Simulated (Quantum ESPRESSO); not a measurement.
# ZrO2 (Cubic zirconia): zone-centre phonons, part 3 of 5

Aim: the zone-centre modes of ZrO2 (Cubic zirconia).

Quantum ESPRESSO 7.5; DFT PBE, scalar-relativistic, plane waves, PseudoDojo norm-conserving pseudopotentials.

So far. Step 5 (Linear response at Γ): The acoustic modes at Γ come out as far as 0.4 cm⁻¹ from zero, where they should vanish, a small numerical error; the Born charges miss their sum rule by 3.2e-4 e, which is good. Step 6 (Modes with the sum rule): The rule moves no optical mode by more than 0.1 cm⁻¹.

The database entry behind the starting cell differs from later determinations by our own check (about 0.5 % short), so it need not match the best structure at ambient conditions.

## 7. Check by a frozen phonon

The atoms are moved along one mode, by 0.015 Å at most in any Cartesian component, and the restoring forces give its frequency without the response code: a check of the response kernel of this functional.

frozen.in reads:

```
&control
   calculation = 'scf'
   prefix = 'x'
   outdir = './tmp'
   pseudo_dir = './pseudo'
   tprnfor = .true.
/
&system
   ibrav = 0
   nat = 3
   ntyp = 2
   ecutwfc = 92.0
   occupations = 'fixed'
   nbnd = 14
/
&electrons
   conv_thr = 1.0d-11
   mixing_beta = 0.7
   electron_maxstep = 100
/
ATOMIC_SPECIES
 Zr     91.2240  Zr.upf
 O      15.9990  O.upf
CELL_PARAMETERS angstrom
    -2.556530234    0.000000000    2.556530234
     0.000000000    2.556530234    2.556530234
    -2.556530234    2.556530234    0.000000000
ATOMIC_POSITIONS crystal
 Zr     0.000000000   0.000000000   0.000000000
 O      0.747221724   0.752778276   0.753089051
 O      0.252778276   0.247221724   0.246910949
K_POINTS automatic
 8 8 8 0 0 0
```

Command:

```
$ OMP_NUM_THREADS=1 mpirun -n 4 pw.x -nk 4 -in frozen.in > frozen.out
```

The program printed:

```text
[banner, memory and clock lines left out]
Program PWSCF v.7.5

     Message from routine setup:
     using ibrav=0 with symmetry is DISCOURAGED, use correct ibrav instead

     G-vector sticks info

     bravais-lattice index     =            0
     lattice parameter (alat)  =       6.8323  a.u.
     unit-cell volume          =     225.5171 (a.u.)^3
     number of atoms/cell      =            3
     number of atomic types    =            2
     number of electrons       =        24.00
     number of Kohn-Sham states=           14
     kinetic-energy cutoff     =      92.0000  Ry
     charge density cutoff     =     368.0000  Ry
     scf convergence threshold =      1.0E-11
     mixing beta               =       0.7000
     number of iterations used =            8  plain     mixing
     Exchange-correlation= PBE
                           (   1   4   3   4   0   0   0)

     celldm(1)=   6.832266  celldm(2)=   0.000000  celldm(3)=   0.000000
     celldm(4)=   0.000000  celldm(5)=   0.000000  celldm(6)=   0.000000

     crystal axes: (cart. coord. in units of alat)
               a(1) = (  -0.707107   0.000000   0.707107 )
               a(2) = (   0.000000   0.707107   0.707107 )
               a(3) = (  -0.707107   0.707107   0.000000 )

     reciprocal axes: (cart. coord. in units 2 pi/alat)
               b(1) = ( -0.707107 -0.707107  0.707107 )
               b(2) = (  0.707107  0.707107  0.707107 )
               b(3) = ( -0.707107  0.707107 -0.707107 )

     PseudoPot. # 1 for Zr read from file:
     ./pseudo/Zr.upf
     Pseudo is Norm-conserving + core correction, Zval = 12.0
     Using radial grid of 1622 points,  6 beta functions with:
                l(1) =   0
                l(2) =   0
                l(3) =   1
                l(4) =   1
                l(5) =   2
                l(6) =   2

     PseudoPot. # 2 for O  read from file:
     ./pseudo/O.upf
     Pseudo is Norm-conserving + core correction, Zval =  6.0
     Using radial grid of  936 points,  5 beta functions with:
                l(1) =   0
                l(2) =   0
                l(3) =   1
                l(4) =   1
                l(5) =   2

     atomic species   valence    mass     pseudopotential
     Zr               12.00    91.22400     Zr( 1.00)
     O                 6.00    15.99900     O ( 1.00)

      2 Sym. Ops., with inversion, found

   Cartesian axes

     site n.     atom                  positions (alat units)
         1        Zr     tau(   1) = (   0.0000000   0.0000000   0.0000000  )
         2        O      tau(   2) = (  -1.0608799   1.0648090   1.0606602  )
         3        O      tau(   3) = (  -0.3533336   0.3494046   0.3535534  )

     number of k points=   260

     Number of k-points >= 100: set verbosity='high' to print them.

     Dense  grid:    26813 G-vectors     FFT dimensions: (  45,  45,  45)

     Initial potential from superposition of free atoms

     starting charge      23.9976, renormalised to      24.0000
     Starting wfcs are   18 randomized atomic wfcs

     per-process dynamical memory:    72.6 Mb

     Self-consistent Calculation

     iteration #  1     ecut=    92.00 Ry     beta= 0.70
     Davidson diagonalization with overlap
     ethr =  1.00E-02,  avg # of iterations =  2.0

     total energy              =    -167.25178744 Ry
     estimated scf accuracy    <       1.14322916 Ry

     iteration #  2     ecut=    92.00 Ry     beta= 0.70
     Davidson diagonalization with overlap
     ethr =  4.76E-03,  avg # of iterations =  4.4

     total energy              =    -167.22251102 Ry
     estimated scf accuracy    <       2.71165741 Ry

     iteration #  3     ecut=    92.00 Ry     beta= 0.70
     Davidson diagonalization with overlap
     ethr =  4.76E-03,  avg # of iterations =  3.1

     total energy              =    -167.80837722 Ry
     estimated scf accuracy    <       0.01452791 Ry

     iteration #  4     ecut=    92.00 Ry     beta= 0.70
     Davidson diagonalization with overlap
     ethr =  6.05E-05,  avg # of iterations =  4.4

     total energy              =    -167.80800691 Ry
     estimated scf accuracy    <       0.02140753 Ry

     iteration #  5     ecut=    92.00 Ry     beta= 0.70
     Davidson diagonalization with overlap
     ethr =  6.05E-05,  avg # of iterations =  3.5

     total energy              =    -167.81354066 Ry
     estimated scf accuracy    <       0.00086433 Ry

     iteration #  6     ecut=    92.00 Ry     beta= 0.70
     Davidson diagonalization with overlap
     ethr =  3.60E-06,  avg # of iterations =  2.8

     total energy              =    -167.81332932 Ry
     estimated scf accuracy    <       0.00068449 Ry

     iteration #  7     ecut=    92.00 Ry     beta= 0.70
     Davidson diagonalization with overlap
     ethr =  2.85E-06,  avg # of iterations =  2.4

     total energy              =    -167.81345701 Ry
     estimated scf accuracy    <       0.00000475 Ry

     iteration #  8     ecut=    92.00 Ry     beta= 0.70
     Davidson diagonalization with overlap
     ethr =  1.98E-08,  avg # of iterations =  5.8

     total energy              =    -167.81347064 Ry
     estimated scf accuracy    <       0.00004461 Ry

     iteration #  9     ecut=    92.00 Ry     beta= 0.70
     Davidson diagonalization with overlap
     ethr =  1.98E-08,  avg # of iterations =  3.4

     total energy              =    -167.81346673 Ry
     estimated scf accuracy    <       0.00001354 Ry

     iteration # 10     ecut=    92.00 Ry     beta= 0.70
     Davidson diagonalization with overlap
     ethr =  1.98E-08,  avg # of iterations =  4.0

     total energy              =    -167.81346935 Ry
     estimated scf accuracy    <       0.00000001 Ry

     iteration # 11     ecut=    92.00 Ry     beta= 0.70
     Davidson diagonalization with overlap
     ethr =  6.05E-11,  avg # of iterations =  5.4

     total energy              =    -167.81346939 Ry
     estimated scf accuracy    <       0.00000001 Ry

     iteration # 12     ecut=    92.00 Ry     beta= 0.70
     Davidson diagonalization with overlap
     ethr =  4.19E-11,  avg # of iterations =  4.8

     total energy              =    -167.81346939 Ry
     estimated scf accuracy    <       0.00000003 Ry

     iteration # 13     ecut=    92.00 Ry     beta= 0.70
     Davidson diagonalization with overlap
     ethr =  4.19E-11,  avg # of iterations =  3.3

     total energy              =    -167.81346939 Ry
     estimated scf accuracy    <          9.1E-10 Ry

     iteration # 14     ecut=    92.00 Ry     beta= 0.70
     Davidson diagonalization with overlap
     ethr =  3.80E-12,  avg # of iterations =  4.0

     End of self-consistent calculation

     Number of k-points >= 100: set verbosity='high' to print the bands.

     highest occupied, lowest unoccupied level (ev):    12.0028   15.3284

!    total energy              =    -167.81346939 Ry
     estimated scf accuracy    <          1.4E-12 Ry

     The total energy is the sum of the following terms:
     one-electron contribution =     -23.54188831 Ry
     hartree contribution      =      27.16400913 Ry
     xc contribution           =     -36.92216779 Ry
     ewald contribution        =    -134.51342243 Ry

     convergence has been achieved in  14 iterations

     Forces acting on atoms (cartesian axes, Ry/au):

     atom    1 type  1   force =     0.00000000    0.00000000    0.00000000
     atom    2 type  2   force =     0.00055088   -0.01041203   -0.00001712
     atom    3 type  2   force =    -0.00055088    0.01041203    0.00001712

     Total force =     0.014745     Total SCF correction =     0.000000

     XML data file, charge density, pseudopotentials, collected wavefunctions
```

Run time: 69 s. Hardware: 4 MPI ranks of Intel Xeon Platinum 8375C at 2.90GHz (Ice Lake), shared host.

Read from the output:

```
gap on the k-mesh              : 3.326 eV
frequency from the forces      : 550.8 cm⁻¹
frequency from linear response : 550.5 cm⁻¹
```

The forces give 550.8 cm⁻¹ against 550.5 cm⁻¹ from linear response after the sum rule.

## 8. A frozen mode

The atoms are moved along one mode, by 0.015 Å at most in any Cartesian component, and the restoring forces give its frequency without the response code: a check of the response kernel of this functional.

Changes to frozen.in since step 7:

```diff
@@ -28,5 +28,5 @@
 ATOMIC_POSITIONS crystal
- Zr     0.000000000   0.000000000   0.000000000
- O      0.747221724   0.752778276   0.753089051
- O      0.252778276   0.247221724   0.246910949
+ Zr    -0.001016140  -0.001041584   0.001041180
+ O      0.752897499   0.752969828   0.747031136
+ O      0.252897499   0.252969828   0.247031136
 K_POINTS automatic
```

The program printed:

```text
[banner, memory and clock lines left out]
Program PWSCF v.7.5

     Message from routine setup:
     using ibrav=0 with symmetry is DISCOURAGED, use correct ibrav instead

     G-vector sticks info

     bravais-lattice index     =            0
     lattice parameter (alat)  =       6.8323  a.u.
     unit-cell volume          =     225.5171 (a.u.)^3
     number of atoms/cell      =            3
     number of atomic types    =            2
     number of electrons       =        24.00
     number of Kohn-Sham states=           14
     kinetic-energy cutoff     =      92.0000  Ry
     charge density cutoff     =     368.0000  Ry
     scf convergence threshold =      1.0E-11
     mixing beta               =       0.7000
     number of iterations used =            8  plain     mixing
     Exchange-correlation= PBE
                           (   1   4   3   4   0   0   0)

     celldm(1)=   6.832266  celldm(2)=   0.000000  celldm(3)=   0.000000
     celldm(4)=   0.000000  celldm(5)=   0.000000  celldm(6)=   0.000000

     crystal axes: (cart. coord. in units of alat)
               a(1) = (  -0.707107   0.000000   0.707107 )
               a(2) = (   0.000000   0.707107   0.707107 )
               a(3) = (  -0.707107   0.707107   0.000000 )

     reciprocal axes: (cart. coord. in units 2 pi/alat)
               b(1) = ( -0.707107 -0.707107  0.707107 )
               b(2) = (  0.707107  0.707107  0.707107 )
               b(3) = ( -0.707107  0.707107 -0.707107 )

     PseudoPot. # 1 for Zr read from file:
     ./pseudo/Zr.upf
     Pseudo is Norm-conserving + core correction, Zval = 12.0
     Using radial grid of 1622 points,  6 beta functions with:
                l(1) =   0
                l(2) =   0
                l(3) =   1
                l(4) =   1
                l(5) =   2
                l(6) =   2

     PseudoPot. # 2 for O  read from file:
     ./pseudo/O.upf
     Pseudo is Norm-conserving + core correction, Zval =  6.0
     Using radial grid of  936 points,  5 beta functions with:
                l(1) =   0
                l(2) =   0
                l(3) =   1
                l(4) =   1
                l(5) =   2

     atomic species   valence    mass     pseudopotential
     Zr               12.00    91.22400     Zr( 1.00)
     O                 6.00    15.99900     O ( 1.00)

      2 Sym. Ops. (no inversion) found

   Cartesian axes

     site n.     atom                  positions (alat units)
         1        Zr     tau(   1) = (  -0.0000177  -0.0000003  -0.0014550  )
         2        O      tau(   2) = (  -1.0606097   1.0606609   1.0648090  )
         3        O      tau(   3) = (  -0.3535029   0.3535541   0.3577022  )

     number of k points=   150

     Number of k-points >= 100: set verbosity='high' to print them.

     Dense  grid:    26813 G-vectors     FFT dimensions: (  45,  45,  45)

     Initial potential from superposition of free atoms

     starting charge      23.9976, renormalised to      24.0000
     Starting wfcs are   18 randomized atomic wfcs

     per-process dynamical memory:    52.2 Mb

     Self-consistent Calculation

     iteration #  1     ecut=    92.00 Ry     beta= 0.70
     Davidson diagonalization with overlap
     ethr =  1.00E-02,  avg # of iterations =  2.0

     total energy              =    -167.25212892 Ry
     estimated scf accuracy    <       1.14300349 Ry

     iteration #  2     ecut=    92.00 Ry     beta= 0.70
     Davidson diagonalization with overlap
     ethr =  4.76E-03,  avg # of iterations =  4.3

     total energy              =    -167.22038103 Ry
     estimated scf accuracy    <       2.71898397 Ry

     iteration #  3     ecut=    92.00 Ry     beta= 0.70
     Davidson diagonalization with overlap
     ethr =  4.76E-03,  avg # of iterations =  3.1

     total energy              =    -167.80825001 Ry
     estimated scf accuracy    <       0.01418401 Ry

     iteration #  4     ecut=    92.00 Ry     beta= 0.70
     Davidson diagonalization with overlap
     ethr =  5.91E-05,  avg # of iterations =  4.5

     total energy              =    -167.80805148 Ry
     estimated scf accuracy    <       0.02229095 Ry

     iteration #  5     ecut=    92.00 Ry     beta= 0.70
     Davidson diagonalization with overlap
     ethr =  5.91E-05,  avg # of iterations =  3.5

     total energy              =    -167.81379602 Ry
     estimated scf accuracy    <       0.00087932 Ry

     iteration #  6     ecut=    92.00 Ry     beta= 0.70
     Davidson diagonalization with overlap
     ethr =  3.66E-06,  avg # of iterations =  2.6

     total energy              =    -167.81357416 Ry
     estimated scf accuracy    <       0.00074065 Ry

     iteration #  7     ecut=    92.00 Ry     beta= 0.70
     Davidson diagonalization with overlap
     ethr =  3.09E-06,  avg # of iterations =  2.4

     total energy              =    -167.81368167 Ry
     estimated scf accuracy    <       0.00001642 Ry

     iteration #  8     ecut=    92.00 Ry     beta= 0.70
     Davidson diagonalization with overlap
     ethr =  6.84E-08,  avg # of iterations =  5.3

     total energy              =    -167.81370608 Ry
     estimated scf accuracy    <       0.00004553 Ry

     iteration #  9     ecut=    92.00 Ry     beta= 0.70
     Davidson diagonalization with overlap
     ethr =  6.84E-08,  avg # of iterations =  1.1

     total energy              =    -167.81370014 Ry
     estimated scf accuracy    <       0.00002351 Ry

     iteration # 10     ecut=    92.00 Ry     beta= 0.70
     Davidson diagonalization with overlap
     ethr =  6.84E-08,  avg # of iterations =  2.1

     total energy              =    -167.81370054 Ry
     estimated scf accuracy    <       0.00000368 Ry

     iteration # 11     ecut=    92.00 Ry     beta= 0.70
     Davidson diagonalization with overlap
     ethr =  1.54E-08,  avg # of iterations =  3.8

     total energy              =    -167.81370189 Ry
     estimated scf accuracy    <       0.00000033 Ry

     iteration # 12     ecut=    92.00 Ry     beta= 0.70
     Davidson diagonalization with overlap
     ethr =  1.36E-09,  avg # of iterations =  2.2

     total energy              =    -167.81370182 Ry
     estimated scf accuracy    <       0.00000017 Ry

     iteration # 13     ecut=    92.00 Ry     beta= 0.70
     Davidson diagonalization with overlap
     ethr =  7.16E-10,  avg # of iterations =  3.0

     total energy              =    -167.81370187 Ry
     estimated scf accuracy    <          1.5E-09 Ry

     iteration # 14     ecut=    92.00 Ry     beta= 0.70
     Davidson diagonalization with overlap
     ethr =  6.25E-12,  avg # of iterations =  5.6

     total energy              =    -167.81370187 Ry
     estimated scf accuracy    <       0.00000002 Ry

     iteration # 15     ecut=    92.00 Ry     beta= 0.70
     Davidson diagonalization with overlap
     ethr =  6.25E-12,  avg # of iterations =  4.0

     total energy              =    -167.81370187 Ry
     estimated scf accuracy    <          2.8E-09 Ry

     iteration # 16     ecut=    92.00 Ry     beta= 0.70
     Davidson diagonalization with overlap
     ethr =  6.25E-12,  avg # of iterations =  3.8

     total energy              =    -167.81370187 Ry
     estimated scf accuracy    <          1.0E-10 Ry

     iteration # 17     ecut=    92.00 Ry     beta= 0.70
     Davidson diagonalization with overlap
     ethr =  4.23E-13,  avg # of iterations =  2.7

     total energy              =    -167.81370187 Ry
     estimated scf accuracy    <          1.2E-10 Ry

     iteration # 18     ecut=    92.00 Ry     beta= 0.70
     Davidson diagonalization with overlap
     ethr =  4.23E-13,  avg # of iterations =  1.3

     total energy              =    -167.81370187 Ry
     estimated scf accuracy    <          4.5E-11 Ry

     iteration # 19     ecut=    92.00 Ry     beta= 0.70
     Davidson diagonalization with overlap
     ethr =  1.88E-13,  avg # of iterations =  3.3

     End of self-consistent calculation

     Number of k-points >= 100: set verbosity='high' to print the bands.

     highest occupied, lowest unoccupied level (ev):    12.0021   15.3289

!    total energy              =    -167.81370187 Ry
     estimated scf accuracy    <          2.0E-12 Ry

     The total energy is the sum of the following terms:
     one-electron contribution =     -23.54085469 Ry
     hartree contribution      =      27.16324481 Ry
     xc contribution           =     -36.92227929 Ry
     ewald contribution        =    -134.51381270 Ry

     convergence has been achieved in  19 iterations

     Forces acting on atoms (cartesian axes, Ry/au):

     atom    1 type  1   force =     0.00004050   -0.00000000    0.00331620
     atom    2 type  2   force =    -0.00002025    0.00000367   -0.00165810
     atom    3 type  2   force =    -0.00002025   -0.00000367   -0.00165810

     Total force =     0.004062     Total SCF correction =     0.000000

     XML data file, charge density, pseudopotentials, collected wavefunctions
```

The job ended after 50 s (4 MPI ranks; 3.3 min of CPU time).

This step gave:

* gap on the k-mesh: 3.327 eV
* frequency from the forces: 219.8 cm⁻¹
* frequency from linear response: 219.3 cm⁻¹

The forces give 219.8 cm⁻¹ against 219.3 cm⁻¹ from linear response after the sum rule.

## 9. The LO-TO splitting (1 0 0)

A longitudinal polar mode sets up a macroscopic field that stiffens it; the term hangs on the direction from which q goes to zero.

dynmat.in reads:

```
&input
   fildyn = 'g.dyn'
   asr = 'simple'
   fileig = 'dynmat.eig'
   q(1) = 1.0
   q(2) = 0.0
   q(3) = 0.0
/
```

Command:

```
$ dynmat.x -in dynmat.in > dynmat.out
```

The program printed:

```text
[banner, memory and clock lines left out]
Program DYNMAT v.7.5

     Reading Dynamical Matrix from file g.dyn
     ...Force constants read
     ...epsilon and Z* read

     Polarizability (A^3 units)
     multiply by 0.385675 for Clausius-Mossotti correction
        12.707823   -0.000000   -0.000000
        -0.000000   12.707823    0.000000
        -0.000000    0.000000   12.707823

     IR activities are in (D/A)^2/amu units

# mode   [cm-1]    [THz]      IR
    1     -0.00   -0.0000    0.0000
    2      0.00    0.0000    0.0000
    3      0.00    0.0000    0.0000
    4    219.30    6.5744   32.1835
    5    219.30    6.5744   32.1835
    6    550.50   16.5036    0.0000
    7    550.50   16.5036    0.0000
    8    550.50   16.5036    0.0000
    9    635.25   19.0444   32.1835

[end of the log left out, with the tail of the file of modes that dynmat.x writes under the same name]
```

Wall time 0.57 s (1 thread).

This step gave:

```yaml
highest_mode_moved_by_the_lo_to_term: 635.2 cm⁻¹
```

Zone-centre frequencies as printed; negative means imaginary. Modes:

| mode | frequency (cm⁻¹) |
| --- | --- |
| 1 | 0 |
| 2 | 0 |
| 3 | 0 |
| 4 | 219.3 |
| 5 | 219.3 |
| 6 | 550.5 |
| 7 | 550.5 |
| 8 | 550.5 |
| 9 | 635.2 |

The field moves one mode, from 219 to 635 cm⁻¹; the others stay.

[end of part 3 of 5]

[Host names and launcher messages were left out of these logs when they were recorded.]

[Logs are printed without paths, hosts, clocks, repeated set-up lines and the standing remarks that a program may print on its own settings, such as how far it seeks lower states.]

[Hosts, paths, dates, database ids (printed as entryN), source tags and the programs' standing remarks are cut or masked in the printed files.]
